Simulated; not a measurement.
## Optical spectrum of MgBr2 (model structure), level by level

How far do the settings move the optical read-outs of MgBr2 (model structure)? The structure is a model built here, which may or may not match a known phase.

Method: DFT, PBE, plane-wave PAW, default files, scalar-relativistic, independent-particle optical response without local fields.

### Step 1. Set-up

The cell holds 3 atoms: 2 Br and 1 Mg. Cell: a = 3.893 Å, b = 3.893 Å, c = 29.846 Å, α = 90.0°, β = 90.0°, γ = 60.0°. All Mn replaced by Mg in a single layer of MnBr2. Vacuum lies along c. The height across the vacuum is the one that the program set for its solve, not the one typed.

### Step 2. Relaxation

Spectra hang on bond lengths, so the cell is first brought to its minimum.

This step: DFT, PBE, plane-wave PAW, default files, scalar-relativistic, relaxation.

input.yaml

```yaml
crystal:
  lattice:
    - [3.89290179, 0.0, 0.0]
    - [1.94645089, 3.37135184, 0.0]
    - [0.0, 0.0, 19.00877751]
  atoms:
    - { symbol: Br, position: [0.66666667, 0.66666667, 0.42048234] }
    - { symbol: Br, position: [0.33333333, 0.33333333, 0.57951766] }
    - { symbol: Mg, position: [0.0, 0.0, 0.5] }
  periodic: [true, true, false]
kpoints:
  mp_grid: { grid: [8, 8, 1] }
scf:
  occupations: { method: fermi_dirac, width: 0.05 }
hamiltonian:
  xc: pbe
  pseudopotentials: { kind: paw }
output:
  forces: true
  stress: true
relax:
  f_tol: 0.02
  max_steps: 50
  cell: {}
```

The run is started by

```console
$ dft run input.yaml --threads 4 --pin off --max-ram 8192MiB --backend cpu --events-out ev --progress --plain --runs-dir out
```

Numbers of over 12 decimals in the logs are rounded to 6 here.

The program printed:

```text
[...]
F+E_penalty+E_count = -7494.68650158 eV   max|allowed force component| = 2.022e-3 eV/Å   (the final SCF, on the basis selected at the relaxed cell)
  cell:  # Å, volume = 389.9488 Å³
    - [3.884136, 2.8802512643980797e-9, 0]
    - [1.942068, 3.363761, 0]
    - [0, 0, 29.846134]
  atoms:
    - { symbol: Br, position: [0.666667, 0.666667, 0.267955] }
    - { symbol: Br, position: [0.333333, 0.333333, 0.368937] }
    - { symbol: Mg, position: [0, 0, 0.318446] }
[key lines of the parts left out:]
SCF converged after 6 iterations
Free energy (F): -7494.686502 eV
Fermi energy:    -4.998268 eV
P = ½ c Tr σ = -0.0255 N/m
```

It took 5.7 s on 4 threads of Intel Xeon Platinum 8259CL at 2.50GHz (Skylake/Cascade Lake), shared host; peak memory 0.65 GiB; 20 s of CPU time.

With the open boundary the program solves in a cell lengthened to 29.8 Å along the normal; volumes below are of that cell.

Step by step:

```
step  energy less that of the first step (eV)  largest force component (eV/Å)  volume (Å³)
   1                                   0.0000                          0.0451       391.71
   2                                  -0.0002                          0.0396       391.09
   3                                  -0.0006                          0.0020       390.53
   4                                  -0.0006                          0.0020       389.95
  5*                                  -0.0006                          0.0020       389.95
```

Relaxation steps marked * repeat the geometry before them on a plane-wave basis chosen anew for their cell, so energy and pressure can jump there.

The run keeps the 12 symmetry operations that it works with, so distortions that break them were not tested.

```
cell as run  before  after  change
      a (Å)   3.893  3.884  -0.2 %
      b (Å)   3.893  3.884  -0.2 %
```

Final coordinates:

```cif
data_structure
_symmetry_space_group_name_H-M 'P 1'
_symmetry_Int_Tables_number 1
_cell_length_a 3.8841
_cell_length_b 3.8841
_cell_length_c 29.8461
_cell_angle_alpha 90.000
_cell_angle_beta 90.000
_cell_angle_gamma 60.000
_cell_volume 389.95
loop_
_atom_site_label
_atom_site_type_symbol
_atom_site_fract_x
_atom_site_fract_y
_atom_site_fract_z
_atom_site_occupancy
Br1 Br 0.66667 0.66667 0.26796 1
Br2 Br 0.33333 0.33333 0.36894 1
Mg3 Mg 0.00000 0.00000 0.31845 1
```

The relaxation ends with a largest force component of 0.0020 eV/Å.

### Step 3. Spectrum

The spectrum is a sum over vertical transitions between filled and empty bands at the fixed density, so many empty bands are needed.

This step: DFT, PBE, plane-wave PAW, default files, scalar-relativistic, independent-particle optical response without local fields.

input.yaml

```yaml
crystal:
  lattice:
    - [3.8841361295, 2.9e-09, 0.0]
    - [1.9420680623, 3.3637605614, 0.0]
    - [0.0, 0.0, 18.01]
  atoms:
    - { symbol: Br, position: [0.6666666667, 0.6666666667, 0.4163261602] }
    - { symbol: Br, position: [0.3333333333, 0.3333333333, 0.5836738398] }
    - { symbol: Mg, position: [0.0, 0.0, 0.5] }
kpoints:
  mp_grid: { grid: [8, 8, 1] }
scf:
  occupations: { method: fixed }
hamiltonian:
  xc: pbe
  pseudopotentials: { kind: paw }
output:
  optics:
    e_range: [0, 20]
    de: 0.05
    sigma: 0.15
    nscf_kmesh: { grid: [15, 15, 1] }
    bands: { spectra_wanted_up_to: 20 }
```

The program printed:

```text
[...]
Crystal: 3 atoms, lattice volume = 235.306 Å³
Basis set: ecut = 420 eV, 4693 PW (Γ)
Bands: 16, of which v1, the nominal top of the filled ones, is band 12 counted from 1 (11 counted from 0)
[...]
k-points: 10 of 64
[...]
SCF 1 converged in 8 iterations: F = -7494.686542 eV  dr2 = 1.06e-12
[...]
SCF converged after 8 iterations
Free energy (F): -7494.686542 eV
[...]
Fermi energy:    -4.053274 eV
[...]
(head of the table of spectra)
# eps_inf(xx yy zz) = 1.990711 1.990711 1.896932
# eps_inf_bands = all
# eps_inf_summed_bands(xx yy zz) = 1.984810 1.984810 1.891051
# eps_inf_completed(xx yy zz) = 1.990711 1.990711 1.896932
# k_sum = mesh_cells
# eps2_relative_error = 0.0005
# eps_inf_relative_error = 0.0041
# f_sum_n_eff(xx yy zz) = 16.315374 16.315374 16.315763 of n_electrons = 24.000000
# f_sum_n_eff_momentum_only(xx yy zz) = 15.830596 15.830596 15.872310
# n_bands = 79
# n_bands_set_by = photon_energy
# valid_up_to_ev = 26.586273
# evaluated_top_ev = 104.950000
# all_electron_strengths = true
# band_completion = completed
# lanczos_steps = 5
# wanted_up_to_ev = 20.000000
# change_inside_cells = 0.0003 (estimated)
```

Elapsed: 19 s, on 4 threads; peak memory 1.4 GiB.

Read-outs, printed or worked out from the files:

| Item | Value |
| --- | --- |
| static polarisability along x | 1.420 Å |
| onset (0.5 % absorbance, or the direct gap if higher) | 4.765 eV |
| strongest absorbance peak | 9.899 eV |
| peak absorbance | 18.76 % |
| least direct gap on the mesh | 4.765 eV |
| bands summed | 79 |
| spectra valid up to | 26.59 eV |
| program's estimate of the k-sum error in Im epsilon | 0.05 % |
| electrons in the f-sum | 16.32 |

The absorbance of the free sheet, E ∥ x or y has structure finer than the step of the table below, so its rows give means over 1 eV, whole bins alone (the curve runs from 0 to 20 eV). Peaks (eV: height): 7.2: 17.6, 8.6: 15.8, 9.2: 16.4, 9.9: 18.8.

The absorbance of the free sheet, E ∥ x or y by photon energy; means over each step:

```
photon energy (eV)  absorbance of the free sheet, E ∥ x or y (%)
                 4                                        6.2e-4
                 5                                          1.77
                 6                                          3.63
                 7                                          15.0
                 8                                          12.0
                 9                                          14.8
                10                                          15.5
                11                                          7.12
                12                                          6.72
                13                                          5.79
                14                                          3.34
                15                                          3.34
                16                                          2.89
                17                                          3.30
                18                                          2.76
                19                                          2.76
```

### Step 4. Functional LDA

Another local or semilocal functional on the same cell shows how much of the result is the choice of functional.

This step: DFT, LDA, plane-wave PAW, default files, scalar-relativistic, independent-particle optical response without local fields.

Edit input.yaml of step 3 so:

```diff
@@ -14,3 +14,3 @@
 hamiltonian:
-  xc: pbe
+  xc: lda
   pseudopotentials: { kind: paw }
```

The program printed:

```text
[...]
Crystal: 3 atoms, lattice volume = 235.306 Å³
Basis set: ecut = 420 eV, 4693 PW (Γ)
Bands: 16, of which v1, the nominal top of the filled ones, is band 12 counted from 1 (11 counted from 0)
[...]
k-points: 10 of 64
[...]
SCF 1 converged in 9 iterations: F = -7293.705750 eV  dr2 = 1.96e-12
[...]
SCF converged after 9 iterations
Free energy (F): -7293.705750 eV
[...]
Fermi energy:    -4.265068 eV
[...]
(head of the table of spectra)
# eps_inf(xx yy zz) = 2.043589 2.043589 1.923168
# eps_inf_bands = all
# eps_inf_summed_bands(xx yy zz) = 2.037703 2.037703 1.917319
# eps_inf_completed(xx yy zz) = 2.043589 2.043589 1.923168
# k_sum = mesh_cells
# eps2_relative_error = 0.0006
# eps_inf_relative_error = 0.0041
# f_sum_n_eff(xx yy zz) = 16.339025 16.339025 16.340525 of n_electrons = 24.000000
# f_sum_n_eff_momentum_only(xx yy zz) = 15.836674 15.836674 15.887572
# n_bands = 79
# n_bands_set_by = photon_energy
# valid_up_to_ev = 26.633909
# evaluated_top_ev = 104.250000
# all_electron_strengths = true
# band_completion = completed
# lanczos_steps = 5
# wanted_up_to_ev = 20.000000
# change_inside_cells = 0.0003 (estimated)
```

The job ended after 18 s (4 threads; peak memory 1.3 GiB).

Numbers from this step:

```
static polarisability along x                         : 1.496 Å
onset (0.5 % absorbance, or the direct gap if higher) : 4.514 eV
strongest absorbance peak                             : 6.988 eV
peak absorbance                                       : 18.31 %
least direct gap on the mesh                          : 4.514 eV
spectra valid up to                                   : 26.63 eV
program's estimate of the k-sum error in Im epsilon   : 0.06 %
electrons in the f-sum                                : 16.34
```

The absorbance of the free sheet has structure finer than the step of the table below, so its rows give means over 0.5 eV, whole bins alone (the curve runs from 0 to 20 eV). Peaks (eV: height): base run 7.20: 17.6, 8.60: 15.8, 9.15: 16.4, 9.90: 18.8; functional LDA 7.00: 18.3, 7.95: 13.3, 8.50: 15.9, 9.05: 17.4, 9.80: 17.1.

The runs together. Absorbance of the free sheet against photon energy; means over each step:

```
photon energy (eV)  base run (%)  functional LDA (%)
               4.0             0             0.00130
               4.5         0.185                1.21
               5.0          2.18                2.41
               5.5          2.36                2.51
               6.0          3.00                4.48
               6.5          9.47                13.3
               7.0          15.9                16.7
               7.5          13.6                11.3
               8.0          12.0                12.0
               8.5          13.7                14.2
               9.0          14.9                15.5
               9.5          15.0                15.4
              10.0          17.2                15.2
              10.5          10.2                8.73
              11.0          6.74                6.35
              11.5          6.80                6.44
              12.0          6.82                6.52
              12.5          6.43                6.33
              13.0          5.82                5.16
              13.5          4.36                4.00
              14.0          3.22                2.90
              14.5          2.78                2.73
              15.0          3.48                3.35
              15.5          3.42                3.23
              16.0          2.81                2.66
              16.5          2.91                2.71
              17.0          3.19                3.14
              17.5          3.51                3.46
              18.0          2.65                2.58
              18.5          2.47                2.45
              19.0          2.67                2.61
              19.5          3.01                2.92
```

The static polarisability goes from 1.42 to 1.50 Å, the least direct gap goes from 4.76 to 4.51 eV, the onset goes from 4.76 to 4.51 eV and the strongest peak, at 9.90 eV before, now lies at 6.99 eV (another peak of like height takes the lead), at about the same cost.

### Step 5. Results

```json
{
  "static polarisability along x": "1.42 Å",
  "onset (0.5 % absorbance, or the direct gap if higher)": "4.76 eV",
  "strongest absorbance peak": "9.90 eV",
  "peak absorbance": "18.8 %"
}
```

What this shows: The static polarisability moves in “functional LDA” (+5 %). Lines 0.15 eV wide carry a tail of absorption under the direct gap, past the threshold already at 4.67 eV. Excitons and phonon-assisted transitions are missing, and so are local fields; PBE gaps are as a rule too small, which pulls the onset down and the polarisability up. In the base run ε includes the program's bounded estimate of what the bands above those summed add. In the base run the cell is 18.0 Å high, and the in-plane polarisability is (ε − 1) times that height over 4π; a run in another cell uses its own height.

[Logs are printed without paths, hosts, clocks, repeated set-up lines and the standing remarks that a program may print on its own settings, such as how far it seeks lower states.]

[Hosts, paths, dates, database ids (printed as entryN), source tags and the programs' standing remarks are cut or masked in the printed files.]
